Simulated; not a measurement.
# Collinear magnetic orders of CeCuSn, part 2 of 2

Aim: find out whether CeCuSn carries moments, and which collinear order costs least.

Plane-wave spin-polarised DFT; first run at PBE with U = 6 eV on Ce f; each input names its own settings.

So far, largest site moment (μB): step 2 (start 1: ferro ++) 0.991; step 3 (order 2, typed as antiferro +−) 0.988; step 5 (start 4: antiferro q=(0,0,1/2) +−+−) 0.993.

In doubt: couplings from runs with rigid moments are approximate, which bears on exchange couplings and what follows from them; a part-filled 4f shell, where there is one, can sit in one of many states (in some of the runs), so energies may not be the lowest and differences between runs may mislead; derivatives with an open 4f shell can jump between states (in some of the runs), which bears on exchange couplings and what follows from them.

### Step 7. Run 6 (antiferro q=(0,1/2,0) +−+−)

To compare like with like, the orbital state of the lowest run so far is carried over.

This order needs a doubled cell of 12 atoms.

This run holds the same structure in another cell (b 4.583 → 9.165 Å, c 15.374 → 7.687 Å).

input.yaml reads:

```yaml
crystal:
  lattice:
    - [4.5826714591, 0.0, 0.0]
    - [-4.582671459, 7.9374198016, 0.0]
    - [0.0, 0.0, 7.68721948]
  atoms:
    - { symbol: Ce, position: [0.0, 0.0, 0.98769657], spin: 1.0 }
    - { symbol: Ce, position: [0.0, 0.5, 0.98769657], spin: -1.0 }
    - { symbol: Ce, position: [0.0, 0.0, 0.48769657], spin: 1.0 }
    - { symbol: Ce, position: [0.0, 0.5, 0.48769657], spin: -1.0 }
    - { symbol: Cu, position: [0.33333333, 0.333333335, 0.29465035] }
    - { symbol: Cu, position: [0.33333333, 0.833333335, 0.29465035] }
    - { symbol: Cu, position: [0.66666667, 0.166666665, 0.79465035] }
    - { symbol: Cu, position: [0.66666667, 0.666666665, 0.79465035] }
    - { symbol: Sn, position: [0.66666667, 0.166666665, 0.22529772] }
    - { symbol: Sn, position: [0.66666667, 0.666666665, 0.22529772] }
    - { symbol: Sn, position: [0.33333333, 0.333333335, 0.72529772] }
    - { symbol: Sn, position: [0.33333333, 0.833333335, 0.72529772] }
magnetization:
  spin_polarized: true
kpoints:
  mp_grid: { grid: [12, 6, 6] }
hamiltonian:
  xc: pbe
  hubbard:
    occupation_matrices:
      a0_more:
        matrix:
          - [0.5625, 0.0, 0.0, 0.0, 0.0, 0.0, 0.4896]
          - [0.0, 0.0047, 0.0, 0.0, 0.0006, 0.0, 0.0]
          - [0.0, 0.0, 0.0047, 0.0006, 0.0, 0.0, 0.0]
          - [0.0, 0.0, 0.0006, 0.0068, 0.0, 0.0, 0.0]
          - [0.0, 0.0006, 0.0, 0.0, 0.0068, 0.0, 0.0]
          - [0.0, 0.0, 0.0, 0.0, 0.0, 0.0039, 0.0]
          - [0.4896, 0.0, 0.0, 0.0, 0.0, 0.0, 0.4314]
      a0_less:
        matrix:
          - [0.002, 0.0, 0.0, 0.0, 0.0, 0.0, 0.0001]
          - [0.0, 0.0044, 0.0, 0.0, 0.0004, 0.0, 0.0]
          - [0.0, 0.0, 0.0044, 0.0004, 0.0, 0.0, 0.0]
          - [0.0, 0.0, 0.0004, 0.0062, 0.0, 0.0, 0.0]
          - [0.0, 0.0004, 0.0, 0.0, 0.0062, 0.0, 0.0]
          - [0.0, 0.0, 0.0, 0.0, 0.0, 0.0038, 0.0]
          - [0.0001, 0.0, 0.0, 0.0, 0.0, 0.0, 0.0035]
      a1_more:
        matrix:
          - [0.5625, 0.0, 0.0, 0.0, 0.0, 0.0, -0.4896]
          - [0.0, 0.0047, 0.0, 0.0, -0.0006, 0.0, 0.0]
          - [0.0, 0.0, 0.0047, -0.0006, 0.0, 0.0, 0.0]
          - [0.0, 0.0, -0.0006, 0.0068, 0.0, 0.0, 0.0]
          - [0.0, -0.0006, 0.0, 0.0, 0.0068, 0.0, 0.0]
          - [0.0, 0.0, 0.0, 0.0, 0.0, 0.0039, 0.0]
          - [-0.4896, 0.0, 0.0, 0.0, 0.0, 0.0, 0.4314]
      a1_less:
        matrix:
          - [0.002, 0.0, 0.0, 0.0, 0.0, 0.0, -0.0001]
          - [0.0, 0.0044, 0.0, 0.0, -0.0004, 0.0, 0.0]
          - [0.0, 0.0, 0.0044, -0.0004, 0.0, 0.0, 0.0]
          - [0.0, 0.0, -0.0004, 0.0062, 0.0, 0.0, 0.0]
          - [0.0, -0.0004, 0.0, 0.0, 0.0062, 0.0, 0.0]
          - [0.0, 0.0, 0.0, 0.0, 0.0, 0.0038, 0.0]
          - [-0.0001, 0.0, 0.0, 0.0, 0.0, 0.0, 0.0035]
    sites:
      - { site: 0, l: f, u_eff: 6.0, starting_ns: [{ spin: up, occupation_matrix: a0_more }, { spin: down, occupation_matrix: a0_less }] }
      - { site: 1, l: f, u_eff: 6.0, starting_ns: [{ spin: up, occupation_matrix: a0_less }, { spin: down, occupation_matrix: a0_more }] }
      - { site: 2, l: f, u_eff: 6.0, starting_ns: [{ spin: up, occupation_matrix: a1_more }, { spin: down, occupation_matrix: a1_less }] }
      - { site: 3, l: f, u_eff: 6.0, starting_ns: [{ spin: up, occupation_matrix: a1_less }, { spin: down, occupation_matrix: a1_more }] }
scf:
  occupations: { method: fermi_dirac, width: 0.05 }
  lower_state_search: "off"
checkpoint:
  write: ground.run
  compress: false
  write_wavefunctions: false
  write_every: 100000
```

On the command line:

```
> dft run input.yaml --threads 4 --pin off --max-ram 8192MiB --backend cpu --events-out ev --progress --plain --runs-dir out
```

The job ended after 4.3 min (4 threads of Arm Neoverse V2, shared host; peak memory 4.7 GiB).

The run was cut off at the time limit after its SCF loop had closed; no result of it is taken.

### Step 8. Ranking

Lowest of the starts tried; no proof of the ground state. Ranking, by row:

| typed order | final state | order kept | energy over the lowest (meV an atom) | energy (meV a magnetic atom) | largest moment (μB) | net moment (μB a cell) | atoms |
| --- | --- | --- | --- | --- | --- | --- | --- |
| ferro ++ | ferromagnetic | yes | 0 | 0 | 0.991 | 2.057 | 6 |
| antiferro q=(0,0,1/2) +-+- | antiferromagnetic | yes | 0.417 | 1.25 | 0.993 | 0 | 12 |
| antiferro +- | antiferromagnetic | yes | 0.757 | 2.271 | 0.988 | 0 | 6 |

### Step 9. Against a Heisenberg model

Couplings from a run on the lowest state (rigid moments), the nearest shells, then any above a tenth of the largest J:

| pair | distance (Å) | mean J (meV) | range within the shell (meV) |
| --- | --- | --- | --- |
| Ce–Ce | 3.84 | 1.17 | 0 |
| Ce–Ce | 4.58 | -0.0471 | 0 |
| Ce–Ce | 5.98 | -0.0364 | 0 |
| Ce–Ce | 7.69 | 0.0786 | 0 |
| Ce–Ce | 7.94 | -0.00382 | 0 |
| Ce–Ce | 8.82 | -4.2e-4 | 0.0061 |
| Ce–Ce | 8.95 | -0.00419 | 0 |
| Ce–Ce | 9.17 | -0.0016 | 0 |

With E = −Σ J e·e over ordered pairs, summed pair by pair out to 11.53 Å, the orders cost (meV a magnetic atom):

| typed order | self-consistent | from the couplings |
| --- | --- | --- |
| ferro ++ | 0.0 | 0.0 |
| antiferro q=(0,0,1/2) +-+- | 1.3 | 2.0 |
| antiferro +- | 2.3 | 3.8 |

### Step 10. What came out

| Quantity | Value |
| --- | --- |
| lowest of the finished runs | ferromagnetic (typed ferro ++) |
| largest site moment in that state | 0.991 μB |
| net moment a cell in that state | 2.06 μB |
| next state | antiferromagnetic, 1.25 meV a magnetic atom higher |

**Reading.** Of the runs that finished, the ferromagnetic state from the start «ferro ++» lies lowest, with moments up to 0.991 μB, 1.3 meV a magnetic atom below the next, an antiferromagnetic state. The ranking misses a lower state: the start «antiferro q=(0,1/2,0) +−+−» had converged 0.47 meV an atom below the lowest ranked state before its run was cut in a later stage. When it was cut no result file was written. The two lowest states lie so close that the mesh, the functional or spin–orbit coupling could swap them. The moments on Ce change by no more than 1 % between the orders, so they keep their size. A coupling run on the lowest state with moments reads a negative rotation (-2.4 meV a cell at q = (0.33, 0.33, 0.00) of its cell, a point of a coarse mesh), so another order, collinear or not, may lie lower; for orders in the ranking the self-consistent energies outweigh this reading. The couplings rank the orders as the self-consistent runs do; the largest miss is 1.52 meV, on an order at 2.27 meV. Not in the ranking, since the run did not finish: «antiferro q=(0,1/2,1/2) +−+−», «antiferro q=(0,1/2,0) +−−+» and «antiferro q=(0,1/2,0) +−+−». When it was cut, «antiferro q=(0,1/2,0) +−+−» had a Harris–Foulkes energy 0.47 meV an atom below the lowest ranked state, so the ranking may miss the ground state.

Caveats: Only free energies at a smearing of 0.05 eV are compared; with states at the Fermi level the differences shift at zero width. Only 3 distinct end states were reached, which is no proof of the ground state: further patterns and wavevectors are not in the ranking. This is not the lowest state: the start «antiferro q=(0,1/2,0) +−+−» had converged 0.47 meV an atom lower before its run was cut in a later stage, so the results are those of an excited state. The cell is a computed entry of a database, at its computed volume; whether it is the phase that this substance takes at low temperature was not checked, so the results belong to this structure alone. Compounds of Ce, Sm and Yb can be of mixed valence; a U then imposes a local moment that the real crystal need not have. Open f shells have many stationary orbital fillings and no spin–orbit coupling acts here, so the state need not be the lowest and spin-only moments miss the orbital part.

[Logs and program files are shortened in this print: banners, set-up blocks, solver, clock and traceback lines can be left out without a mark of their own.]

[Logs are printed without paths, hosts, clocks, repeated set-up lines and the standing remarks that a program may print on its own settings, such as how far it seeks lower states.]

[Hosts, paths, dates, database ids (printed as entryN), source tags and the programs' standing remarks are cut or masked in the printed files.]

[Where a cell is said to come from a database of computed structures, the database is the Materials Project.]
